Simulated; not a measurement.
# GdTl3: parallel and opposed starts

A self-consistent run ends on one state, which hangs on the start. Several orders of GdTl3 are therefore started and their energies compared.

Program: an electronic-structure code. Level of theory: PBEsol with U = 6 eV on Gd f; plane-wave spin-polarised DFT, collinear, default PAW files, self-consistent single point. Results are calculated unless marked as measured.

Report form: the programs' logs are mostly left out.

In doubt: couplings from runs with rigid moments are approximate, which bears on exchange couplings and what follows from them.

## (1) The starting structure

It takes space group Pm-3m (No. 221, cubic). Conventional cell: a = 4.690 Å, b = 4.690 Å, c = 4.690 Å, α = 90.00°, β = 90.00°, γ = 90.00°. Nearest to Gd lie 12 Tl at 3.32 Å. Nearest to Tl lie 4 Gd at 3.32 Å and 8 Tl at 3.32 Å. Farther neighbours are not listed.

## (2) Order 1, typed as ferro +

The first start has every moment pointing the same way.

File input.yaml:

```yaml
crystal:
  lattice:
    - [4.69, 0.0, 0.0]
    - [0.0, 4.69, 0.0]
    - [0.0, 0.0, 4.69]
  atoms:
    - { symbol: Gd, position: [0.0, 0.0, 0.0], spin: 7.0 }
    - { symbol: Tl, position: [0.0, 0.5, 0.5] }
    - { symbol: Tl, position: [0.5, 0.0, 0.5] }
    - { symbol: Tl, position: [0.5, 0.5, 0.0] }
magnetization:
  spin_polarized: true
kpoints:
  mp_grid: { grid: [8, 8, 8] }
hamiltonian:
  xc: pbesol
  hubbard:
    sites: [{ species: Gd, l: f, u_eff: 6.0 }]
    projectors: ortho-atomic
scf:
  occupations: { method: fermi_dirac, width: 0.1 }
  lower_state_search: "off"
checkpoint:
  write: ground.run
  compress: false
  write_wavefunctions: false
  write_every: 100000
output:
  write_density: true
  write_potential: true
  elf: true
  volumetric_format: npy
```

On the command line:

```sh
$ dft run input.yaml --threads 4 --pin off --max-ram 8192MiB --backend cpu --events-out ev --progress --plain --runs-dir out
```

It took 7 s on 4 threads of Arm Neoverse V2, shared host; peak memory 0.58 GiB.

Site moment by atom:

```tsv
atom	site moment (μB)
Gd1	7.15
Tl2	-0.01
Tl3	-0.01
Tl4	-0.01
```

The run ends ferromagnetic, with moments up to 7.15 μB.

Spin density in the ac plane at fractional y = 0.000, with atoms of Gd and Tl within 0.2 Å of it.

Ten even steps from '_' (0 e/Å³) to '@' (13 e/Å³), each cell a mean:
```
##--____________________..++
..________________________..
____________________________
____________________________
____________________________
____________________________
____________________________
____________________________
____________________________
____________________________
____________________________
____________________________
==::______________________--
@@==____________________..##
```
Columns run along a (4.7 Å), rows up along c (4.7 Å). Atoms in or near the plane, at fractional coordinates: Gd at (0.00, 0.00), Tl at (0.50, 0.50).

Valence density in the ac plane at fractional y = 0.000, with atoms of Gd and Tl within 0.2 Å of it. It is the smooth field of the valence electrons, not physical close to the nuclei.

Ten even steps from '_' (0 e/Å³) to '@' (13 e/Å³), each cell a mean:
```
%%++..__________________--**
--::____________________..--
____________________________
____________________________
____________......__________
__________..----::..________
__________::++**--..________
__________..==++--..________
____________..::..__________
____________________________
____________________________
::..______________________..
**==..__________________::++
@@**::__________________--%%
```
Columns run along a (4.7 Å), rows up along c (4.7 Å). Atoms in or near the plane, at fractional coordinates: Gd at (0.00, 0.00), Tl at (0.50, 0.50).

ELF in the ac plane at fractional y = 0.000, with atoms of Gd and Tl within 0.2 Å of it. It is the smooth field of the valence electrons, not physical close to the nuclei.

Ten even steps from '0' (0.02) to '9' (0.81), each cell a mean:
```
69940122211698
99721233311489
75312333331146
11123444443111
01234443444311
12344310244332
23334200034332
22344300144332
11244432344321
01134444443210
43113443432124
98511233321379
89831123211599
38940122101796
```
Columns run along a (4.7 Å), rows up along c (4.7 Å). Atoms in or near the plane, at fractional coordinates: Gd at (0.00, 0.00), Tl at (0.50, 0.50).

## (3) Order 2, typed as antiferro q=(1/2,1/2,1/2) +−

Wavevectors q are in fractions of the reciprocal vectors of the first cell as typed.

Opposed moments come next; the k mesh has the same density, so that energies compare.

This order needs a doubled cell of 8 atoms.

input.yaml, the sections that differ from step 2:

```yaml
crystal:
  lattice:
    - [9.38, 0.0, 0.0]
    - [4.69, 4.69, 0.0]
    - [4.69, 0.0, 4.69]
  atoms:
    - { symbol: Gd, position: [0.0, 0.0, 0.0], spin: 7.0 }
    - { symbol: Gd, position: [0.5, 0.0, 0.0], spin: -7.0 }
    - { symbol: Tl, position: [0.5, 0.5, 0.5] }
    - { symbol: Tl, position: [0.0, 0.5, 0.5] }
    - { symbol: Tl, position: [0.0, 0.0, 0.5] }
    - { symbol: Tl, position: [0.5, 0.0, 0.5] }
    - { symbol: Tl, position: [0.0, 0.5, 0.0] }
    - { symbol: Tl, position: [0.5, 0.5, 0.0] }
kpoints:
  mp_grid: { grid: [4, 8, 8] }
# magnetization, hamiltonian, scf, checkpoint: as in step 2
# output: removed
```

Wall time 8.5 s (4 threads); peak memory 1.1 GiB.

Site moment by atom:

```tsv
atom	site moment (μB)
Gd1	7.18
Gd2	-7.18
Tl3	0.00
Tl4	0.00
Tl5	0.00
Tl6	0.00
Tl7	0.00
Tl8	0.00
```

The run ends antiferromagnetic, with moments up to 7.18 μB, 1.96 meV an atom below the first run in free energy.

## (4) Start 3: antiferro q=(0,1/2,1/2) +−

A self-consistent run from these starting moments shows which magnetic state they lead to.

This order needs a doubled cell of 8 atoms.

This run holds the same structure in another cell (a 9.380 → 4.690 Å, b 6.633 → 9.380 Å, α 60.0 → 45.0°, β 45.0 → 90.0°, γ 45.0 → 90.0°).

input.yaml, the sections that differ from step 3:

```yaml
crystal:
  lattice:
    - [4.69, 0.0, 0.0]
    - [0.0, 9.38, 0.0]
    - [0.0, 4.69, 4.69]
  atoms:
    - { symbol: Gd, position: [0.0, 0.0, 0.0], spin: 7.0 }
    - { symbol: Gd, position: [0.0, 0.5, 0.0], spin: -7.0 }
    - { symbol: Tl, position: [0.0, 0.0, 0.5] }
    - { symbol: Tl, position: [0.0, 0.5, 0.5] }
    - { symbol: Tl, position: [0.5, 0.75, 0.5] }
    - { symbol: Tl, position: [0.5, 0.25, 0.5] }
    - { symbol: Tl, position: [0.5, 0.25, 0.0] }
    - { symbol: Tl, position: [0.5, 0.75, 0.0] }
kpoints:
  mp_grid: { grid: [8, 4, 8] }
# magnetization, hamiltonian, scf, checkpoint: as in step 3
```

Wall time 19 s (4 threads); peak memory 1.5 GiB.

Site moment by atom:

```tsv
atom	site moment (μB)
Gd1	7.21
Gd2	-7.21
Tl3	0.00
Tl4	0.00
Tl5	0.00
Tl6	0.00
Tl7	0.00
Tl8	0.00
```

The run ends antiferromagnetic, with moments up to 7.21 μB, 3.90 meV an atom below the first run in free energy.

## (5) Order 4, typed as antiferro q=(0,0,1/2) +−

The density is converged from the given moments; the state reached depends on that start.

This order needs a doubled cell of 8 atoms.

This run holds the same structure in another cell (b 9.380 → 4.690 Å, c 6.633 → 9.380 Å, α 45.0 → 90.0°).

input.yaml, the sections that differ from step 4:

```yaml
crystal:
  lattice:
    - [4.69, 0.0, 0.0]
    - [0.0, 4.69, 0.0]
    - [0.0, 0.0, 9.38]
  atoms:
    - { symbol: Gd, position: [0.0, 0.0, 0.0], spin: 7.0 }
    - { symbol: Gd, position: [0.0, 0.0, 0.5], spin: -7.0 }
    - { symbol: Tl, position: [0.0, 0.5, 0.25] }
    - { symbol: Tl, position: [0.0, 0.5, 0.75] }
    - { symbol: Tl, position: [0.5, 0.0, 0.25] }
    - { symbol: Tl, position: [0.5, 0.0, 0.75] }
    - { symbol: Tl, position: [0.5, 0.5, 0.0] }
    - { symbol: Tl, position: [0.5, 0.5, 0.5] }
kpoints:
  mp_grid: { grid: [8, 8, 4] }
# magnetization, hamiltonian, scf, checkpoint: as in step 4
```

Run time: 15 s. Hardware: 4 threads; peak memory 1.5 GiB; 60 s of CPU time.

The run ends antiferromagnetic, with moments up to 7.19 μB, 3.13 meV an atom below the first run in free energy.

## (6) Ranking

Lowest of the starts tried; no proof of the ground state. Ranking, by row:

```tsv
typed order	final state	order kept	energy over the lowest (meV an atom)	energy (meV a magnetic atom)	largest moment (μB)	net moment (μB a cell)	atoms
antiferro q=(0,1/2,1/2) +-	antiferromagnetic	yes	0	0	7.206	0	8
antiferro q=(0,0,1/2) +-	antiferromagnetic	yes	0.775	3.101	7.191	0	8
antiferro q=(1/2,1/2,1/2) +-	antiferromagnetic	yes	1.943	7.774	7.182	0	8
ferro +	ferromagnetic	yes	3.903	15.61	7.15	7.214	4
```

## (7) Do the couplings give these energies?

Couplings from a run on the lowest state (rigid moments), the nearest shells, then any above a tenth of the largest J:

```tsv
pair	distance (Å)	mean J (meV)	range within the shell (meV)
Gd–Gd	4.69	-0.616	0.076
Gd–Gd	6.63	-0.521	0.026
Gd–Gd	8.12	0.00975	0
Gd–Gd	9.38	-0.0317	0
```

With E = −Σ J e·e over ordered pairs, summed pair by pair out to 10.49 Å, the orders cost (meV a magnetic atom):

```tsv
typed order	self-consistent	from the couplings
antiferro q=(0,1/2,1/2) +-	0.0	0.0
antiferro q=(0,0,1/2) +-	3.1	2.2
antiferro q=(1/2,1/2,1/2) +-	7.8	7.1
ferro +	15.6	12.2
```

## (8) Outcome

```json
{"lowest state found": "antiferromagnetic (typed antiferro q=(0,1/2,1/2) +−)", "largest site moment in that state": "7.21 μB", "net moment a cell in that state": "0 μB", "next state": "antiferromagnetic, 3.10 meV a magnetic atom higher"}
```

What this shows: Of the runs that finished, the antiferromagnetic state from the start «antiferro q=(0,1/2,1/2) +−» lies lowest, with moments up to 7.21 μB, 3.1 meV a magnetic atom below the next, another antiferromagnetic state. The moments on Gd change by no more than 1 % between the orders, so they keep their size. The couplings rank the orders as the self-consistent runs do; the largest miss is 3.38 meV, on an order at 15.6 meV.

What this leaves open: Only free energies at a smearing of 0.1 eV are compared; with states at the Fermi level the differences shift at zero width. Only 4 distinct end states were reached, which is no proof of the ground state: further patterns and wavevectors are not in the ranking. The cell is a database entry; whether it is the phase that this substance takes at low temperature was not checked, so the results belong to this structure alone. The program's own search for lower states was off in the run that this rests on. The 4f shell is half filled, so it carries no orbital moment to first order.

[Logs and program files are shortened in this print: banners, set-up blocks, solver, clock and traceback lines can be left out without a mark of their own.]

[Logs are printed without paths, hosts, clocks, repeated set-up lines and the standing remarks that a program may print on its own settings, such as how far it seeks lower states.]

[Hosts, paths, dates, database ids (printed as entryN), source tags and the programs' standing remarks are cut or masked in the printed files.]

[Where a cell is said to come from a database of computed structures, the database is the Materials Project.]
